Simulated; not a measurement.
# CoO: parallel and opposed starts, part 2 of 2

Wanted: the moments of CoO and the energy of each order that was tried.

Plane-wave spin-polarised DFT; first run at PBE with U = 3.5 eV on Co d; each input names its own settings.

So far, largest site moment (μB): step 2 (start 1: ferro +) 2.60; step 3 (order 2, typed as antiferro q=(0,0,1/2) +−) 2.54.

**4. Start 3: antiferro q=(0,1/2,1/2) +−**

Level of this step: PBE with U = 3.5 eV on Co d; plane-wave spin-polarised DFT, collinear, PAW, self-consistent single point; PAW set soft_1.

The density is converged from the given moments; the state reached depends on that start.

The shells start from the occupation matrices of the lowest run so far, in the hope that the orders share one orbital state.

The cell is doubled to 4 atoms to hold this order.

This run holds the same structure in another cell (b 3.014 → 6.029 Å, c 6.029 → 5.221 Å, α 60.0 → 30.0°, β 60.0 → 54.7°).

File input.yaml:

```yaml
crystal:
  lattice:
    - [0.0, 2.1315, 2.1315]
    - [4.263, 0.0, 4.263]
    - [4.263, 2.1315, 2.1315]
  atoms:
    - { symbol: Co, position: [0.0, 0.0, 0.0], spin: 3.0 }
    - { symbol: Co, position: [0.0, 0.5, 0.0], spin: -3.0 }
    - { symbol: O, position: [0.5, 0.0, 0.5] }
    - { symbol: O, position: [0.5, 0.5, 0.5] }
magnetization:
  spin_polarized: true
kpoints:
  mp_grid: { grid: [10, 5, 10] }
hamiltonian:
  xc: pbe
  hubbard:
    occupation_matrices:
      a0_more:
        matrix:
          - [0.9924, 0.0, 0.0, 0.0, -0.0002]
          - [0.0, 0.9974, 0.0003, 0.0003, -0.0003]
          - [0.0, 0.0003, 0.9974, -0.0003, -0.0003]
          - [0.0, 0.0003, -0.0003, 0.9924, 0.0]
          - [-0.0002, -0.0003, -0.0003, 0.0, 0.9972]
      a0_less:
        matrix:
          - [0.1812, -0.0671, -0.0671, 0.0, -0.1284]
          - [-0.0671, 0.6655, -0.2942, -0.1148, 0.3086]
          - [-0.0671, -0.2942, 0.6655, 0.1148, 0.3086]
          - [0.0, -0.1148, 0.1148, 0.1837, 0.0]
          - [-0.1284, 0.3086, 0.3086, 0.0, 0.6373]
    sites:
      - { site: 0, l: d, u_eff: 3.5, starting_ns: [{ spin: up, occupation_matrix: a0_more }, { spin: down, occupation_matrix: a0_less }] }
      - { site: 1, l: d, u_eff: 3.5, starting_ns: [{ spin: up, occupation_matrix: a0_less }, { spin: down, occupation_matrix: a0_more }] }
    projectors: ortho-atomic
  pseudopotentials: { kind: paw, paw: { folder: soft_1 } }
scf:
  occupations: { method: fermi_dirac, width: 0.05 }
  lower_state_search: "off"
checkpoint:
  write: ground.run
  compress: false
  write_wavefunctions: false
  write_every: 100000
```

The run is started by

```
$ dft run input.yaml --threads 4 --pin off --max-ram 8192MiB --backend cpu --events-out ev --progress --plain --runs-dir out
```

Numbers of over 12 decimals in the logs are rounded to 6 here.

Log:

```text
[...]
Free energy (F): -11382.714049 eV
[...]
Internal energy: -11382.714049 eV  (E = F + TS)
E sigma→0 (E₀):  -11382.714049 eV
Fermi energy:    14.305829 eV
[...]
--- Specified on-site occupations, and those of the state reported ---
  electrons in the specified blocks: 14.6200 specified, 14.5558 found
[...]
Occupation matrices written to <dir>
[key lines of the parts left out:]
SCF converged after 17 iterations
Magnetization: 0.0000 μB (23.0000 up, 23.0000 down)
```

Wall time 8.6 s (4 threads of Arm Neoverse V1, shared host); peak memory 0.68 GiB; 33 s of CPU time.

Site moment by atom:

```
atom  site moment (μB)
 Co1              2.59
 Co2             -2.59
  O3             -0.08
  O4              0.08
```

The run ends antiferromagnetic, with moments up to 2.59 μB, 7.71 meV an atom above the first run in free energy.

**5. Run 4 (ferro +)**

The density is converged from the given moments; the state reached depends on that start.

The same order again, its shells started from the orbital state of the lowest run.

Edit input.yaml of step 4 so:

```diff
@@ -3,8 +3,6 @@
     - [0.0, 2.1315, 2.1315]
-    - [4.263, 0.0, 4.263]
-    - [4.263, 2.1315, 2.1315]
+    - [2.1315, 0.0, 2.1315]
+    - [2.1315, 2.1315, 0.0]
   atoms:
     - { symbol: Co, position: [0.0, 0.0, 0.0], spin: 3.0 }
-    - { symbol: Co, position: [0.0, 0.5, 0.0], spin: -3.0 }
-    - { symbol: O, position: [0.5, 0.0, 0.5] }
     - { symbol: O, position: [0.5, 0.5, 0.5] }
@@ -13,3 +11,3 @@
 kpoints:
-  mp_grid: { grid: [10, 5, 10] }
+  mp_grid: { grid: [10, 10, 10] }
 hamiltonian:
@@ -34,3 +32,2 @@
       - { site: 0, l: d, u_eff: 3.5, starting_ns: [{ spin: up, occupation_matrix: a0_more }, { spin: down, occupation_matrix: a0_less }] }
-      - { site: 1, l: d, u_eff: 3.5, starting_ns: [{ spin: up, occupation_matrix: a0_less }, { spin: down, occupation_matrix: a0_more }] }
     projectors: ortho-atomic
```

Log:

```text
[...]
Crystal: 2 atoms, lattice volume = 19.368 Å³
Basis set: ecut = 420 eV, 339 PW (Γ)
Bands: 17, of which v1, the nominal top of the filled ones, is band 12 counted from 1 (11 counted from 0)
Symmetry: 4 space group operations
k-points: 282 of 1000
[...]
Starting moments: Σ|m| = 3 μB on 1 of 2 sites
[...]
Free energy (F): -5691.372448 eV
[...]
Internal energy: -5691.372448 eV  (E = F + TS)
E sigma→0 (E₀):  -5691.372448 eV
Entropy (-TS):   -0.000000 eV (-0.000 meV/atom)
Fermi energy:    14.121580 eV
[...]
--- Specified on-site occupations, and those of the state reported ---
  electrons in the specified blocks: 7.3100 specified, 7.2823 found
[...]
Occupation matrices written to <dir>
[key lines of the parts left out:]
SCF converged after 15 iterations
Magnetization: 3.0000 μB (13.0000 up, 10.0000 down)
```

The job ended after 5 s (4 threads; peak memory 0.42 GiB; 18 s of CPU time).

The run ends ferromagnetic, with moments up to 2.60 μB.

It ends on the same state as the earlier run of this order.

**6. Energies of the orders**

Lowest of the starts tried; no proof of the ground state. Ranking, by row:

```csv
typed order,final state,order kept,energy over the lowest (meV an atom),energy (meV a magnetic atom),largest moment (μB),net moment (μB a cell),atoms
"antiferro q=(0,0,1/2) +-",antiferromagnetic,yes,0,0,2.537,0,4
ferro +,ferromagnetic,yes,42.63,85.25,2.602,3,2
"antiferro q=(0,1/2,1/2) +-",antiferromagnetic,yes,50.34,100.7,2.595,0,4
```

**7. Against a Heisenberg model**

Couplings from a run on the lowest state (constrained moments), the nearest shells, then any above a tenth of the largest J:

```csv
pair,distance (Å),mean J (meV),range within the shell (meV)
Co–Co,3.01,0.943,1.7
Co–Co,4.26,-7.04,0.098
Co–Co,5.22,0.0119,0.042
Co–Co,6.03,-0.116,0.0086
Co–Co,6.74,-0.0366,0.050
Co–Co,7.38,-0.00351,0
Co–Co,7.98,-0.00111,0
Co–Co,8.53,0.134,0
```

With E = −Σ J e·e over ordered pairs, summed pair by pair out to 9.04 Å, the orders cost (meV a magnetic atom):

```csv
typed order,self-consistent,from the couplings
"antiferro q=(0,0,1/2) +-",0.0,0.0
ferro +,85.3,73.6
"antiferro q=(0,1/2,1/2) +-",100.7,88.0
```

**8. Results**

```json
{"lowest state found": "antiferromagnetic (typed antiferro q=(0,0,1/2) +−)", "largest site moment in that state": "2.54 μB", "net moment a cell in that state": "0 μB", "next state": "ferromagnetic, 85.3 meV a magnetic atom higher"}
```

Of the runs that finished, the antiferromagnetic state from the start «antiferro q=(0,0,1/2) +−» lies lowest, with moments up to 2.54 μB, 85 meV a magnetic atom below the next, a ferromagnetic state. The moments on Co change by no more than 3 % between the orders, so they keep their size. A coupling run on the lowest state with moments reads a negative rotation (-15 meV a cell at q = (-0.50, -0.50, 0.00) of its cell, a point of a coarse mesh), so another order, collinear or not, may lie lower; for orders in the ranking the self-consistent energies outweigh this reading. The couplings rank the orders as the self-consistent runs do; the largest miss is 12.7 meV, on an order at 101 meV.

What this leaves open: Only 3 distinct collinear end states were compared; further patterns, canted and longer-period orders are not in the ranking. The cell is a database entry; whether it is the phase that this substance takes at low temperature was not checked, so the results belong to this structure alone. The program's own search for lower states was off in the run that this rests on.

[Logs and program files are shortened in this print: banners, set-up blocks, solver, clock and traceback lines can be left out without a mark of their own.]

[Logs are printed without paths, hosts, clocks, repeated set-up lines and the standing remarks that a program may print on its own settings, such as how far it seeks lower states.]

[Hosts, paths, dates, database ids (printed as entryN), source tags and the programs' standing remarks are cut or masked in the printed files.]

[Where a cell is said to come from a database of computed structures, the database is the Materials Project.]
